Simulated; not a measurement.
# Charge state +1 of Ni_B in BP (F-43m), part 2 of 2

Aim: the structure, spin and electronic states of Ni_B in BP (F-43m) with charge +1. The model is a cell of 54 host atoms with 1 B taken out and 1 Ni put in.

Plane-wave PAW DFT, r2SCAN; relaxation and single points of a defect supercell at fixed charge in a uniform background.

So far: The starting structure; Relaxing the atoms, r2SCAN.

### Step 3. Levels and charges at this geometry

Level of this step: plane-wave PAW DFT, r2SCAN; single point of a charged defect supercell on the structure relaxed with r2SCAN; PAW set soft_1.

This run also reports how far each state near the gap is spread.

qp1.point/input.yaml reads:

```yaml
crystal:
  checkpoint: "../qp1.relax.run"
  host: checkpoint
total_charge: 1
basis:
  ecutwfc: 500
  xc_grid: 2
hamiltonian:
  xc: r2scan
  pseudopotentials: { kind: paw, paw: { folder: soft_1 } }
kpoints:
  mp_grid: { grid: [2, 2, 2], shift: [0.5, 0.5, 0.5] }
scf:
  occupations: { method: fixed }
  max_iter: 100
output:
  forces: true
  eigenvalues: true
  charged_corrections:
    epsilon: 9.31
    static_epsilon: 9.42
    defect_position: [0.666667, 0.333333, 0.666667]
  eigenstates: { localisation: true }
  populations: true
checkpoint:
  read: "../qp1.relax.run"
  write: "../qp1.point.run"
  compress: false
  write_wavefunctions: false
  write_every: 100000
```

On the command line:

```sh
$ dft run input.yaml --threads 4 --pin off --max-ram 7536MiB --backend cpu --events-out ev --progress --plain --runs-dir out
```

Numbers of over 12 decimals in the logs are rounded to 6 here.

Log:

```text
[...]
crystal.checkpoint: the structure is that of <dir>, a `relax` run, at its step 6: its result, under r2scan at a charge of 1 e; 54 atoms read, 0 with a starting moment; crystal.structure_sha256 for this input is
[...]
Crystal: 54 atoms, lattice volume = 630.129 Å³
Basis set: ecut = 500 eV, 16049 PW (Γ), exchange–correlation on 144×144×144 points (8 copies of the dense FFT grid, shifted against one another)
Bands: 169, of which v1, the nominal top of the filled ones, is band 115 counted from 1 (114 counted from 0)
Symmetry: 1 space group operations
[...]
k-points: 4 of 8 (time reversal used)
[...]
Stability of the state it starts from, as read at its close in the unpolarized treatment: not read negative (Ritz values of 1 − χ₀K, real part plus size of imaginary part, from 1.0 to 2.2, by its mixing steps under no symmetry)
[...]
SCF iter   1: F=—  HF=-30446.557962 eV  |F-HF|=—  |Δ(HF+E_count)|=         —  Δρ=2.67e-6  dr2=3.44e-8  dr2_τ=6.04e-10  ethr=4.73e-11  ⟨swp⟩=3.0  Hψ=1597  notcnv=0
[...]
SCF iter   3: F=-30446.557962 eV  HF=-30446.557962 eV  |F-HF|=6.32e-9  |Δ(HF+E_count)|=   8.58e-9  Δρ=1.97e-6  dr2=1.90e-8  dr2_τ=2.20e-10  ethr=1.50e-11  ⟨swp⟩=3.0  Hψ=1989  notcnv=0
SCF 1 converged in 3 iterations: F = -30446.557962 eV  dr2 = 1.90e-8
[...]
SCF converged after 3 iterations
Free energy (F): -30446.557962 eV
[...]
Internal energy: -30446.557962 eV  (E = F + TS)
E sigma→0 (E₀):  -30446.557962 eV
Fermi energy:    9.689929 eV
[...]
--- Forces (eV/Å), atoms counted from 1 ---
  atom   1  B     -0.00125733    -0.00097844    -0.00045960
  atom   2  P     -0.00171605     0.00034568    -0.00225662
  [... 19 atoms left out ...]
  atom  22  P      0.00156178    -0.00149361     0.00063593
  [... 1 atom left out ...]
  atom  24  P      0.00025194    -0.00139892    -0.00250508
  [... 3 atoms left out ...]
  atom  28  P     -0.00449745    -0.00075081    -0.00296472
  atom  29  B     -0.00227023    -0.00091139    -0.00054300
  [... 5 atoms left out ...]
  atom  35  B     -0.00144769     0.00224963    -0.00110118
  [... 4 atoms left out ...]
  atom  40  P     -0.00060995    -0.00231922     0.00128564
  atom  41  B     -0.00077179     0.00107900    -0.00023167
  [... 3 atoms left out ...]
  atom  45  B     -0.00024411     0.00006473    -0.00082403
  [... 1 atom left out ...]
  atom  47  Ni    -0.00145163    -0.00217187    -0.00202900
  [... 5 atoms left out ...]
  atom  53  B      0.00033240     0.00015398    -0.00019878
  [... 1 atom left out ...]
  max |Σ_I F_I| component: 4.03e-3 eV/Å
--- Charged-cell corrections in eV (Makov–Payne, q = +1.000 e, ε = 9.310 of the electrons, 9.420 with the ions) ---
[...]
E_corr1          = +0.260537  (monopole, q²α_M/2εL)
  F Makov-Payne    = n/a  (the rows are of the electrons' constant alone; dft place-levels tells what screens the charge)
[...]
--- Band table (eV) ---
[...]
[... further k-points left out ...]
--- Löwdin populations: 54 sites ---
  site symbol       q [e]
     0      B      3.6254
     1      P      4.2631
  [... 19 atoms left out ...]
    21      P      4.4601
  [... 1 atom left out ...]
    23      P      4.4918
  [... 3 atoms left out ...]
    27      P      4.4920
    28      B      3.6278
  [... 5 atoms left out ...]
    34      B      3.6287
  [... 4 atoms left out ...]
    39      P      4.4919
    40      B      3.6279
  [... 3 atoms left out ...]
    44      B      3.6278
  [... 1 atom left out ...]
    46     Ni     17.4888
  [... 5 atoms left out ...]
    52      B      3.6278
  [... 1 atom left out ...]
  spilling = 0.008590 (of n_electrons = 230.000000)
```

Run time: 36 s. Hardware: 4 threads of Arm Neoverse V1, shared host; peak memory 2.7 GiB.

In the SCF lines HF is the Harris–Foulkes energy and dr2 the Hartree energy of the density residual, in eV; the loop may stop once dr2 is under the threshold and the program's other checks hold. Hψ counts applications of the Hamiltonian.

States next to the filling edge at the first k-point, on the run's own zero (eigenstates.tsv). The participation number counts the atoms that a state is spread over, of 54; bands count from 0.

| spin | band | energy (eV) | occupation | participation | largest share on | share |
| --- | --- | --- | --- | --- | --- | --- |
| both | 109 | 8.127 | 2.00 | 46.7 | Ni47 | 0.04 |
| both | 110 | 8.127 | 2.00 | 46.7 | Ni47 | 0.04 |
| both | 111 | 8.196 | 2.00 | 43.8 | Ni47 | 0.04 |
| both | 112 | 8.844 | 2.00 | 41.6 | Ni47 | 0.05 |
| both | 113 | 8.845 | 2.00 | 41.6 | Ni47 | 0.05 |
| both | 114 | 9.690 | 2.00 | 7.2 | Ni47 | 0.30 |
| both | 115 | 10.254 | 0.00 | 9.3 | Ni47 | 0.25 |
| both | 116 | 10.255 | 0.00 | 9.3 | Ni47 | 0.25 |
| both | 117 | 11.353 | 0.00 | 52.6 | P14 | 0.03 |
| both | 118 | 11.358 | 0.00 | 51.9 | P16 | 0.03 |
| both | 119 | 11.358 | 0.00 | 51.9 | P32 | 0.03 |

Under r2SCAN at the first k-point of a 2×2×2 shifted mesh, the highest filled state is spread over 7 of 54 atoms, and the lowest empty one, 0.56 eV above it, is spread over 9 of 54 atoms.

Valence electrons by atom (Löwdin), nearest atoms first, with the excess over far atoms of the same element, which can also hold differences between inequivalent host sites (the log counts sites from 0):

| atom | distance from the centre (Å) | electrons | excess |
| --- | --- | --- | --- |
| Ni47 | 0.04 | 17.489 | - |
| P22 | 2.09 | 4.460 | 0.188 |
| P28 | 2.12 | 4.492 | 0.220 |
| P24 | 2.12 | 4.492 | 0.220 |
| P40 | 2.13 | 4.492 | 0.220 |
| B29 | 3.21 | 3.628 | 0.003 |
| B45 | 3.22 | 3.628 | 0.003 |
| B41 | 3.22 | 3.628 | 0.003 |

From the caveats of place-levels on the r2SCAN run of this state at a 2×2×2 shifted mesh, each cut to its opening words:

- charge +1: its alignment with the host at atomic sites is doubtful: the mean over the far sites moves by -0.1253 eV from their farther parts to their nearer, more than [...]

### Step 4. Results

| Item | Value |
| --- | --- |
| charge | +1 |
| total moment | none, the run has no spin polarisation |
| energy gained in the first finished relaxation of this state as set up | 2.14 eV, from the randomly displaced start |
| largest displacement from the ideal sites | 0.16 Å |
| neighbours of Ni47 | P 2.11, P 2.11, P 2.11, P 2.12, B 3.19, B 3.19, B 3.19, B 3.23, B 3.23, B 3.23, B 3.23, B 3.23, B 3.23, B 3.25 Å |
| correction by place-levels, image charge and alignment (r2SCAN) | 0.33 eV |
| move of Ni47 off its site | 0.04 Å |
| highest filled state at the first k-point | spread over 7 of 54 atoms |
| lowest empty state at the first k-point | 0.56 eV above it, spread over 9 of 54 atoms |

In words: At charge +1 the cell relaxes by 2.14 eV from its start (a figure that depends in part on that start) in its first finished relaxation; after the last one (r2SCAN) atoms stand up to 0.16 Å from the ideal sites; at the first k-point the highest filled state is spread over 7 of 54 atoms and the lowest empty one lies 0.56 eV above it. place-levels (r2SCAN) holds charge +1 at 0 μB (lowest), 2 μB (0.32 eV over the lowest) and 4 μB (1.28 eV over the lowest), and puts (+1/0) at 0.31 eV above the valence top, with a gap of 1.41 eV. The energy fell by 2.138 eV from the randomly displaced start; against the sites as typed, P28 ends farthest off, by 0.16 Å, once the mean shift is taken out. Against a neutral run at the same places, place-levels reads the difference in charge as narrow (1.29 Å where it is widest against the cell, wide from 1.36 Å); the carrier so read can be that of either run. Limits: r2SCAN makes the gap too small and tends to spread out bound carriers.

[Logs are printed without paths, hosts, clocks, repeated set-up lines and the standing remarks that a program may print on its own settings, such as how far it seeks lower states.]

[Hosts, paths, dates, database ids (printed as entryN), source tags and the programs' standing remarks are cut or masked in the printed files.]

[A defect's name tells the site on which it was built; relaxed atoms can leave that site.]

[For some hosts the program warned that the k-mesh of the response run may be too coarse for force constants and the static dielectric constant; such warnings are not shown here.]
